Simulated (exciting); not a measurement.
**RbBr: the Br K edge from the Bethe–Salpeter equation**

Wanted: the near-edge spectrum and the bound core excitons at the Br K edge of RbBr.

Main program and level: exciting sodium; X-ray absorption, core-level Bethe-Salpeter equation, exchange and statically screened direct term, Tamm-Dancoff, all-electron LAPW+lo LDA.

## (1) The starting structure

It takes space group Pm-3m (No. 221, cubic). The conventional cell has a = 4.126 Å, b = 4.126 Å, c = 4.126 Å, α = 90.00°, β = 90.00°, γ = 90.00°. Nearest to Rb lie 8 Br at 3.57 Å. Br has 8 Rb at 3.57 Å nearest. Farther neighbours and most contacts between anions are not listed.

Structure file:

```xyz
2
Lattice="4.1261 0.0000 0.0000 0.0000 4.1261 0.0000 0.0000 0.0000 4.1261" Properties=species:S:1:pos:R:3 pbc="T T T"
Rb    0.0000    0.0000    0.0000
Br    2.0630    2.0630    2.0630
```

Differences between curves are given as r.m.s. difference over r.m.s. height.

## (2) The self-consistent potential

The species files are the program's own, with muffin-tin radii set in the input.

input.xml reads:

```
<input>
  <title>RbBr</title>
  <structure speciespath="." autormt="false" epslat="1.0e-5">
    <crystal>
      <basevect>7.7971560646 0.0000000000 0.0000000000</basevect>
      <basevect>0.0000000000 7.7971560646 0.0000000000</basevect>
      <basevect>0.0000000000 0.0000000000 7.7971560646</basevect>
    </crystal>
    <species speciesfile="Rb.xml" rmt="2.464">
      <atom coord="0.0000000000 0.0000000000 0.0000000000"/>
    </species>
    <species speciesfile="Br.xml" rmt="2.300">
      <atom coord="0.5000000000 0.5000000000 0.5000000000"/>
    </species>
  </structure>
  <groundstate do="fromscratch" xctype="LDA_PW" ngridk="4 4 4" rgkmax="7" gmaxvr="14" nempty="8" swidth="0.001" maxscl="100" epsengy="1e-5"/>
</input>
```

Command:

```bash
OMP_NUM_THREADS=1 mpirun -n 4 exciting
```

Numbers of over 12 decimals in the logs are rounded to 6 here.

The program printed:

```text
EXCITING SODIUM started
********************************************************************************
* Ground-state run starting from atomic densities                              *
********************************************************************************
+ Starting initialization                                                      +
[... lattice and species ...]
 Spin treatment                             :    spin-unpolarised
 Number of Bravais lattice symmetries       :      48
[...]
+ Self-consistent loop stopped                                                 +
 STATE.OUT is written
********************************************************************************
* Groundstate module stopped                                                   *
********************************************************************************
 Total time spent (seconds)                 :        18.59
- CAUTION! Warnings have been written in file WARNING.OUT !                    -
| EXCITING SODIUM stopped                                                      =
[key lines of the parts left out:]
Total energy                               :     -5581.44266111
Fermi energy                               :         0.09120297
```

Elapsed: 20 s, on 4 MPI ranks of Arm Neoverse V2, shared host.

The warnings file holds hints only, no warning.

The mesh shows a gap of 3.68 eV. Core levels (Dirac, from the valence top):

```tsv
atom	level	energy (eV)
Br	2s1/2	-1721.4
Br	2p1/2	-1550.8
Br	2p3/2	-1503.4
Br	3s1/2	-228.7
Br	3p1/2	-169.4
Br	3p3/2	-162.6
```

## (3) A richer basis for the empty states

Each species file gets more local orbitals, built from u and its energy derivative at 0.15 Ha and u at 0.9 Ha.

input.xml is that of step 2.

SPECIES.xml, added lines reads:

```
<lo l="L">  <!-- L = 0, 1, 2 -->
  <wf matchingOrder="0" trialEnergy="0.1500" searchE="false"/>
  <wf matchingOrder="1" trialEnergy="0.1500" searchE="false"/>
  <wf matchingOrder="0" trialEnergy="0.9000" searchE="false"/>
</lo>
```

Command:

```bash
OMP_NUM_THREADS=1 mpirun -n 4 exciting
```

The program printed:

```text
EXCITING SODIUM started
********************************************************************************
* Ground-state run starting from atomic densities                              *
********************************************************************************
+ Starting initialization                                                      +
[... lattice and species ...]
 Spin treatment                             :    spin-unpolarised
 Number of Bravais lattice symmetries       :      48
[...]
+ Self-consistent loop stopped                                                 +
 STATE.OUT is written
********************************************************************************
* Groundstate module stopped                                                   *
********************************************************************************
 Total time spent (seconds)                 :        14.87
- CAUTION! Warnings have been written in file WARNING.OUT !                    -
| EXCITING SODIUM stopped                                                      =
[key lines of the parts left out:]
Total energy                               :     -5581.44281578
Fermi energy                               :         0.09127686
```

The job ended after 16 s (4 MPI ranks).

Against the first ground state the total energy moves by -2 meV an atom and the gap by 0.00 eV.

## (4) Screening, kernels and BSE for Br atom 2

The absorber has 8 Rb at 3.57 Å (cubic, site symmetry m-3m).

Edit input.xml of step 3 so:

```diff
@@ -15,3 +15,20 @@
   </structure>
-  <groundstate do="fromscratch" xctype="LDA_PW" ngridk="4 4 4" rgkmax="7" gmaxvr="14" nempty="8" swidth="0.001" maxscl="100" epsengy="1e-5"/>
+  <groundstate do="skip" xctype="LDA_PW" ngridk="4 4 4" rgkmax="7" gmaxvr="14" nempty="8" swidth="0.001" maxscl="100" epsengy="1e-5"/>
+  <xs xstype="BSE" ngridk="4 4 4" ngridq="4 4 4" vkloff="0.097 0.273 0.493" rgkmax="7" nempty="35" gqmax="3" lmaxapwwf="5" lmaxemat="2" broad="0.04630" tevout="true">
+    <energywindow intv="487.837 489.454" points="439"/>
+    <screening screentype="full" nempty="56"/>
+    <BSE xas="true" xasspecies="2" xasatom="1" xasedge="K" bsetype="singlet" nstlxas="1 31"/>
+    <qpointset>
+      <qpoint>0 0 0</qpoint>
+    </qpointset>
+    <plan>
+      <doonly task="xsgeneigvec"/>
+      <doonly task="writepmatxs"/>
+      <doonly task="scrgeneigvec"/>
+      <doonly task="scrwritepmat"/>
+      <doonly task="screen"/>
+      <doonly task="scrcoulint"/>
+      <doonly task="exccoulint"/>
+    </plan>
+  </xs>
 </input>
```

input.xml for the last start (plan only) reads:

```
  <plan>
    <doonly task="bse"/>
  </plan>
```

Command:

```bash
OMP_NUM_THREADS=1 mpirun -n 4 exciting
OMP_NUM_THREADS=4 exciting
```

The program printed:

```text
| EXCITING SODIUM started for task xsgeneigvec ( 301)                          =
One-shot GS runs for BSE calculations
One-shot GS runs for k+qmt/2 grids
Info(xsgeneigvec): Generating eigenvectors for Q-point      1
Info(xsgeneigvec): Generation of eigenvectors finished
| EXCITING SODIUM started for task writepmatxs ( 320)                          =
Info(writepmatxs): Momentum matrix elements finished
| EXCITING SODIUM started for task scrgeneigvec ( 401)                         =
One-shot GS runs for BSE calculations
One-shot GS runs for k+qmt/2 grids
[...]
Info(setup_bse_block): Setting up RR part of hamiltonian
Info(setup_bse_block): Singlet spin state
Info(bse): Diagonalizing RR Hamiltonian (TDA)
Info(bse): Invoking Lapack routine ZHEEVR
      3968 eigen solutions found in the interval:
         i1=       1 i2=    3968
Info(bse): Writing excition energies and oscillator strengths to text file.
Info(makespectrum_dist): Making spectrum using formula for coupling with time reversed AR basis.
Info(makespectrum_dist): Using formalism for vanishing momentum transfer.
Info(writederived): Writing quantities derived from the macroscopic dielectric function.
Info(bselauncher): Spectrum finished for iqmt=  1
Info(bselauncher): All done for BSE type singlet
```

Elapsed: 14 min, on 4 MPI ranks.

Wall time by task: xsgeneigvec 4.3 s, writepmatxs 6 s, scrgeneigvec 2.8 s, scrwritepmat 2 s, screen 74 s, scrcoulint 3.7 min, exccoulint 8 min, bse 39 s.

The Br K spectrum of Br atom 2 (energy from the Kohn–Sham onset, core level to the lowest empty state found on the meshes used, 13286.72 eV; the ground-state mesh sets it, and the shifted mesh has its lowest transition 0.53 eV above it; Im ε scaled to the maximum of the singlet run; cut below the end of the band set):

```tsv
E (eV)	Im ε
-9.0	0.03
-8.5	0.03
-8.0	0.03
-7.5	0.04
-7.0	0.04
-6.5	0.04
-6.0	0.05
-5.5	0.06
-5.0	0.06
-4.5	0.07
-4.0	0.09
-3.5	0.10
-3.0	0.12
-2.5	0.15
-2.0	0.20
-1.5	0.26
-1.0	0.36
-0.5	0.50
0.0	0.68
0.5	0.87
1.0	0.98
1.5	1.00
2.0	0.99
2.5	0.97
3.0	0.94
3.5	0.86
4.0	0.73
4.5	0.59
5.0	0.47
5.5	0.40
6.0	0.35
6.5	0.34
7.0	0.35
7.5	0.37
8.0	0.36
8.5	0.34
9.0	0.33
9.5	0.33
10.0	0.33
10.5	0.34
11.0	0.37
11.5	0.40
12.0	0.44
12.5	0.46
13.0	0.47
13.5	0.46
14.0	0.46
14.5	0.46
15.0	0.46
15.5	0.48
16.0	0.48
16.5	0.46
17.0	0.42
17.5	0.38
18.0	0.35
18.5	0.33
19.0	0.32
19.5	0.31
20.0	0.31
20.5	0.31
21.0	0.29
21.5	0.27
22.0	0.25
22.5	0.23
```

Maxima (height): 1.4 eV (1.00), 7.6 eV (0.37) and 15.9 eV (0.48).

The Hamiltonian has 3968 rows. The lowest groups of eigenvalues and the brightest ones, on the scale above (the program counts from the shifted mesh's onset, 0.53 eV higher). Core spinors bring spin-forbidden partners, so dark means forbidden by spin or by symmetry, and the shifted mesh splits states that symmetry would keep together:

```tsv
energy (eV)	states within 10 meV	relative strength
-0.821	2	0.0029
-0.172	2	0.21
0.041	2	0.21
0.368	4	0.67
0.515	4	0.027
0.532	2	0.0039
0.591	2	1.00
0.725	2	0.46
0.838	2	0.67
0.926	4	0.80
2.666	4	0.52
3.472	4	0.57
```

## (5) Independent particles

Edit input.xml of step 4 so:

```diff
@@ -19,3 +19,3 @@
     <screening screentype="full" nempty="56"/>
-    <BSE xas="true" xasspecies="2" xasatom="1" xasedge="K" bsetype="singlet" nstlxas="1 31"/>
+    <BSE xas="true" xasspecies="2" xasatom="1" xasedge="K" bsetype="IP" nstlxas="1 31"/>
     <qpointset>
@@ -24,9 +24,3 @@
     <plan>
-      <doonly task="xsgeneigvec"/>
-      <doonly task="writepmatxs"/>
-      <doonly task="scrgeneigvec"/>
-      <doonly task="scrwritepmat"/>
-      <doonly task="screen"/>
-      <doonly task="scrcoulint"/>
-      <doonly task="exccoulint"/>
+      <doonly task="bse"/>
     </plan>
```

Command:

```bash
OMP_NUM_THREADS=4 exciting
```

The program printed:

```text
| EXCITING SODIUM started for task bse ( 445)                                  =
Info(bselauncher): Init time:    0.680879
Info(bselauncher): Setting up and diagonalizing BSE Hamiltonian.
Info(bselauncher): Using momentum transfer vectors from list :   1 to  1
Info(bselauncher): Distributing qmt-points over   1 processes.
Info(bselauncher): BSE type: IP
Info(bselauncher): Momentum transfer list index: iqmt=  1
Info(bselauncher): Momentum transfer: vqmtl=   0.000   0.000   0.000
Info(bse): Inspecting occupations...
Info(setranges_modxs): Number of non-reduced k-points:       64
[...]
highest unoccupied state:  44
  Opening gap with a scissor of:      0.000/H      0.000/eV
Info(select_transitions): Number of participating transitions:    3968
Info(bse): Selecting transitions...
Info(bse):bsegap (eV): 13287.243941
Info(bse): IP requested, nothing much to do
Info(bse): Writing excition energies and oscillator strengths to text file.
Info(makespectrum_dist): Making spectrum using formula for coupling with time reversed AR basis.
Info(makespectrum_dist): Using formalism for vanishing momentum transfer.
Info(writederived): Writing quantities derived from the macroscopic dielectric function.
Info(bselauncher): Spectrum finished for iqmt=  1
Info(bselauncher): All done for BSE type IP
```

Elapsed: 1.5 s, on 4 threads.

Maxima (height): 5.4 eV (0.84) and 17.8 eV (0.60). Against the singlet run the r.m.s. difference is 59 %. Moving the earlier curve by +3.3 eV leaves 25 %. The highest maximum lies at 5.4 eV (0.84), against 1.4 eV (1.00).

## (6) Exchange alone

Edit input.xml of step 5 so:

```diff
@@ -19,3 +19,3 @@
     <screening screentype="full" nempty="56"/>
-    <BSE xas="true" xasspecies="2" xasatom="1" xasedge="K" bsetype="IP" nstlxas="1 31"/>
+    <BSE xas="true" xasspecies="2" xasatom="1" xasedge="K" bsetype="RPA" nstlxas="1 31"/>
     <qpointset>
```

Command:

```bash
OMP_NUM_THREADS=4 exciting
```

The program printed:

```text
| EXCITING SODIUM started for task bse ( 445)                                  =
Info(bselauncher): Init time:    0.686325
Info(bselauncher): Setting up and diagonalizing BSE Hamiltonian.
Info(bselauncher): Using momentum transfer vectors from list :   1 to  1
Info(bselauncher): Distributing qmt-points over   1 processes.
Info(bselauncher): BSE type: RPA
Info(bselauncher): Momentum transfer list index: iqmt=  1
Info(bselauncher): Momentum transfer: vqmtl=   0.000   0.000   0.000
Info(bse): Inspecting occupations...
Info(setranges_modxs): Number of non-reduced k-points:       64
[...]
Info(setup_bse_block): Setting up RR part of hamiltonian
Info(setup_bse_block): Using RPA approximation
Info(bse): Diagonalizing RR Hamiltonian (TDA)
Info(bse): Invoking Lapack routine ZHEEVR
      3968 eigen solutions found in the interval:
         i1=       1 i2=    3968
Info(bse): Writing excition energies and oscillator strengths to text file.
Info(makespectrum_dist): Making spectrum using formula for coupling with time reversed AR basis.
Info(makespectrum_dist): Using formalism for vanishing momentum transfer.
Info(writederived): Writing quantities derived from the macroscopic dielectric function.
Info(bselauncher): Spectrum finished for iqmt=  1
Info(bselauncher): All done for BSE type RPA
```

It took 45 s on 4 threads.

Maxima (height): 5.4 eV (0.84) and 17.8 eV (0.60). The spectrum is that of the independent-particle run within 1 %.

## (7) Direct term alone

Edit input.xml of step 6 so:

```diff
@@ -19,3 +19,3 @@
     <screening screentype="full" nempty="56"/>
-    <BSE xas="true" xasspecies="2" xasatom="1" xasedge="K" bsetype="RPA" nstlxas="1 31"/>
+    <BSE xas="true" xasspecies="2" xasatom="1" xasedge="K" bsetype="triplet" nstlxas="1 31"/>
     <qpointset>
```

Command:

```bash
OMP_NUM_THREADS=4 exciting
```

The program printed:

```text
| EXCITING SODIUM started for task bse ( 445)                                  =
Info(bselauncher): Init time:    0.759982
Info(bselauncher): Setting up and diagonalizing BSE Hamiltonian.
Info(bselauncher): Using momentum transfer vectors from list :   1 to  1
Info(bselauncher): Distributing qmt-points over   1 processes.
Info(bselauncher): BSE type: triplet
Info(bselauncher): Momentum transfer list index: iqmt=  1
Info(bselauncher): Momentum transfer: vqmtl=   0.000   0.000   0.000
Info(bse): Inspecting occupations...
[...]
Info(setup_bse_block): Setting up RR part of hamiltonian
Info(setup_bse_block): Triplet spin state
Info(bse): Diagonalizing RR Hamiltonian (TDA)
Info(bse): Invoking Lapack routine ZHEEVR
      3968 eigen solutions found in the interval:
         i1=       1 i2=    3968
Info(bse): Writing excition energies and oscillator strengths to text file.
Info(makespectrum_dist): Making spectrum using formula for coupling with time reversed AR basis.
Info(makespectrum_dist): Using formalism for vanishing momentum transfer.
Info(writederived): Writing quantities derived from the macroscopic dielectric function.
Info(bselauncher): Spectrum finished for iqmt=  1
Info(bselauncher): All done for BSE type triplet
```

Run time: 42 s. Hardware: 4 threads.

Maxima (height): 1.4 eV (1.00), 7.6 eV (0.37) and 15.9 eV (0.48). The spectrum is that of the singlet run within 1 %.

## (8) A changed run

In this try the input is made faulty on purpose, to show what that does.

Edit input.xml of step 7 so:

```diff
@@ -18,4 +18,4 @@
     <energywindow intv="487.837 489.454" points="439"/>
-    <screening screentype="full" nempty="56"/>
-    <BSE xas="true" xasspecies="2" xasatom="1" xasedge="K" bsetype="triplet" nstlxas="1 31"/>
+    <screening screentype="full" nempty="8"/>
+    <BSE xas="true" xasspecies="2" xasatom="1" xasedge="K" bsetype="singlet" nstlxas="1 31"/>
     <qpointset>
@@ -24,3 +24,6 @@
     <plan>
-      <doonly task="bse"/>
+      <doonly task="scrgeneigvec"/>
+      <doonly task="scrwritepmat"/>
+      <doonly task="screen"/>
+      <doonly task="scrcoulint"/>
     </plan>
```

input.xml for the last start (plan only) reads:

```
  <plan>
    <doonly task="bse"/>
  </plan>
```

Command:

```bash
OMP_NUM_THREADS=1 mpirun -n 4 exciting
OMP_NUM_THREADS=4 exciting
```

The program printed:

```text
| EXCITING SODIUM started for task scrgeneigvec ( 401)                         =
One-shot GS runs for BSE calculations
One-shot GS runs for k+qmt/2 grids
Info(xsgeneigvec): Generating eigenvectors for Q-point      1
Using screening GS parameters.
Info(xsgeneigvec): Generation of eigenvectors finished
| EXCITING SODIUM started for task scrwritepmat ( 420)                         =
Info(writepmatxs): Momentum matrix elements finished
Info(scrwritepmat): Momentum matrix elements for screening finished
| EXCITING SODIUM started for task screen ( 430)                               =
[...]
Info(setup_bse_block): Setting up RR part of hamiltonian
Info(setup_bse_block): Singlet spin state
Info(bse): Diagonalizing RR Hamiltonian (TDA)
Info(bse): Invoking Lapack routine ZHEEVR
      3968 eigen solutions found in the interval:
         i1=       1 i2=    3968
Info(bse): Writing excition energies and oscillator strengths to text file.
Info(makespectrum_dist): Making spectrum using formula for coupling with time reversed AR basis.
Info(makespectrum_dist): Using formalism for vanishing momentum transfer.
Info(writederived): Writing quantities derived from the macroscopic dielectric function.
Info(bselauncher): Spectrum finished for iqmt=  1
Info(bselauncher): All done for BSE type singlet
```

The job ended after 5.1 min (4 MPI ranks).

Wall time by task: scrgeneigvec 4.1 s, scrwritepmat 1.8 s, screen 24 s, scrcoulint 3.8 min, bse 44 s.

The input has a fault: far too few empty states in the screening. The spectrum differs from the singlet run by 8 % r.m.s. The highest maximum lies at 1.0 eV (1.08), against 1.4 eV (1.00). Too few states underscreen, so the attraction is too strong.

```tsv
E (eV)	first run	this run
-9.0	0.03	0.03
-8.0	0.03	0.04
-7.0	0.04	0.04
-6.0	0.05	0.05
-5.0	0.06	0.07
-4.0	0.09	0.10
-3.0	0.12	0.14
-2.0	0.20	0.23
-1.0	0.36	0.43
0.0	0.68	0.82
1.0	0.98	1.08
2.0	0.99	1.01
3.0	0.94	0.90
4.0	0.73	0.67
5.0	0.47	0.44
6.0	0.35	0.34
7.0	0.35	0.34
8.0	0.36	0.35
9.0	0.33	0.32
10.0	0.33	0.33
11.0	0.37	0.36
12.0	0.44	0.43
13.0	0.47	0.46
14.0	0.46	0.45
15.0	0.46	0.45
16.0	0.48	0.46
17.0	0.42	0.40
18.0	0.35	0.33
19.0	0.32	0.30
20.0	0.31	0.29
21.0	0.29	0.27
22.0	0.25	0.24
```

## (9) The levels of theory side by side

```tsv
level	curve passes 0.15 (eV)	highest maximum (eV)	its height
IP	0.5	5.4	0.84
RPA	0.5	5.4	0.84
direct only	-2.5	1.4	1.00
singlet	-2.5	1.4	1.00
```

```tsv
E (eV)	IP	RPA	direct only	singlet
-9.0	0.02	0.02	0.03	0.03
-8.0	0.02	0.02	0.03	0.03
-7.0	0.02	0.02	0.04	0.04
-6.0	0.02	0.02	0.05	0.05
-5.0	0.03	0.03	0.06	0.06
-4.0	0.03	0.03	0.09	0.09
-3.0	0.04	0.04	0.12	0.12
-2.0	0.06	0.06	0.20	0.20
-1.0	0.08	0.08	0.36	0.36
0.0	0.12	0.12	0.68	0.68
1.0	0.20	0.20	0.98	0.98
2.0	0.33	0.33	0.99	0.99
3.0	0.46	0.46	0.94	0.94
4.0	0.60	0.60	0.73	0.73
5.0	0.80	0.80	0.47	0.47
6.0	0.76	0.76	0.35	0.35
7.0	0.51	0.51	0.35	0.35
8.0	0.42	0.42	0.36	0.36
9.0	0.42	0.42	0.33	0.33
10.0	0.38	0.38	0.33	0.33
11.0	0.34	0.34	0.37	0.37
12.0	0.33	0.33	0.44	0.44
13.0	0.39	0.39	0.47	0.47
14.0	0.44	0.44	0.46	0.46
15.0	0.47	0.47	0.46	0.46
16.0	0.49	0.49	0.48	0.48
17.0	0.57	0.57	0.42	0.42
18.0	0.60	0.60	0.35	0.35
19.0	0.54	0.54	0.32	0.32
20.0	0.49	0.49	0.31	0.31
21.0	0.49	0.49	0.29	0.29
22.0	0.49	0.49	0.25	0.25
```

## (10) What came out

```json
{"absorber and edge": "Br K, atom 2", "surroundings": "8 Rb at 3.57 Å (cubic, site symmetry m-3m)", "first bright state": "-0.17 eV from the Kohn–Sham onset, on this mesh", "highest maximum": "1.4 eV", "cost of the BSE run": "14 min on 4 MPI ranks of Arm Neoverse V2, shared host; the last task ran on as many threads"}
```

What this shows: Is a core exciton bound? Undecided on this mesh: the first bright state (over 5 % of the brightest) lies at -0.17 eV from the Kohn–Sham onset and at -0.70 eV from the lowest bare transition of its own mesh; weaker or dark states reach down to -0.82 eV. Exchange alone changes the independent-particle spectrum by 0.0 % r.m.s. Leaving exchange out of the full kernel changes the spectrum by 0.0 % r.m.s. A mesh of 64 points doesn't converge binding energies, and fine structure above the first lines is partly noise of the mesh. The kernel cutoff is low for a compact core orbital, so the effect of exchange is a lower bound. The zero comes from the unshifted 4×4×4 ground-state mesh; it is exact only where the band minimum lies on that mesh. The Kohn–Sham onset, 13287 eV, is no photon energy: the scale needs a rigid shift. Bands and screening come from semilocal DFT, whose small gap overscreens. Vibrations and energy-dependent lifetimes are left out. The structure is a Materials Project entry, computed there, and may be a hypothetical form.

[Banner, clock and machine lines of the logs are left out without a mark of their own.]

[Logs are printed without paths, hosts, clocks, repeated set-up lines and the standing remarks that a program may print on its own settings, such as how far it seeks lower states.]

[Hosts, paths, dates, database ids (printed as entryN), source tags and the programs' standing remarks are cut or masked in the printed files.]
